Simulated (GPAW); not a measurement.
# A resonance of the Cr K edge of Cr (Chromium, Im-3m) against bond length

The cell was scaled uniformly, with the atoms at fixed fractional places, and the Cr K spectrum of atom 1 (8 Cr at 2.50 Å and 6 Cr at 2.88 Å (cube and octahedron, as in bcc, site symmetry m-3m) at V × 1) was computed each time (GPAW, PBE, excited-electron core hole (neutral cell), 15-atom cell with 6.3 Å between holes, 7×7×7 k points, dipole transitions, Gaussian full width 1.08 eV up to 4 eV, rising linearly to 3.5 eV at 25 eV). One of the maxima over 12 eV that can be followed through the series is drawn at random; its energy counts from each run's own zero, the lowest empty level, and is refined by a parabola through three grid points.

| volume | nearest distance R (Å) | maximum (eV) |
| --- | --- | --- |
| V × 0.94 | 2.447 | 14.07 |
| V × 0.97 | 2.472 | 13.64 |
| V × 1 | 2.498 | 13.21 |
| V × 1.03 | 2.522 | 12.80 |
| V × 1.06 | 2.547 | ? |

A scattering resonance should follow E = a + b/R². Fit this to the given rows and predict the maximum at V × 1.06.

With x = 1/R²: 0.16701, 0.16365, 0.16026 and 0.15722 Å⁻², mean 0.16203; the mean of E is 13.430 eV. Σ(x − x̄)(E − Ē) = 0.006947 and Σ(x − x̄)² = 5.369e-05, so b = 129.4 eV Å² and a = 13.430 − 129.4 × 0.16203 = -7.53 eV. The line passes the given rows within 0.01 eV. At R = 2.547 Å, x = 0.15415 and E = 12.41 eV. The run gives 12.42 eV: the extrapolation misses by -0.01 eV, against a total move of 1.65 eV over the series. The offset a shouldn't be read as the rule's energy origin: the zero itself moves with volume. Over so small a range of R any smooth trend fits this form. The hole lies in one spin channel, while the script sums the empty states of both and takes the lower zero; where the two channels are split, this blurs and shifts the curve. Quadrupole 1s→3d transitions, which feed the pre-edge, are not in the dipole spectrum.

Measured cost of this study's runs, whether or not they are used above (GPAW, PBE, spin-polarised, Cr, cutoff 430 eV), all on 4 MPI ranks of Intel Xeon 6975P-C (Granite Rapids), shared host:

| run | atoms | k-mesh | spectrum's k-mesh | empty bands | core hole | wall time |
| --- | --- | --- | --- | --- | --- | --- |
| SCF | 1 | 12×12×12 | – | – | – | 4.8 s |
| core-level spectrum | 15 | 5×5×5 | 7×7×7 | 185 | XCH | 6 min |
| core-level spectrum | 15 | 5×5×5 | 7×7×7 | 178 | XCH | 5.8 min |
| core-level spectrum | 15 | 5×5×5 | 7×7×7 | 182 | XCH | 6 min |
| core-level spectrum | 15 | 5×5×5 | 7×7×7 | 188 | XCH | 6.5 min |
| core-level spectrum | 15 | 5×5×5 | 7×7×7 | 191 | XCH | 7.2 min |

[Hosts, paths, dates, database ids (printed as entryN), source tags and the programs' standing remarks are cut or masked in the printed files.]

[Lists of maxima count a maximum above −3 eV only where it reaches 4 % of the highest in the window and stands out from its surroundings by 2 % of it (1.5 % where it reaches 55 %); shoulders and weaker maxima are passed over, and of the rest the first, up to two pre-edge ones and the few strongest are named.]
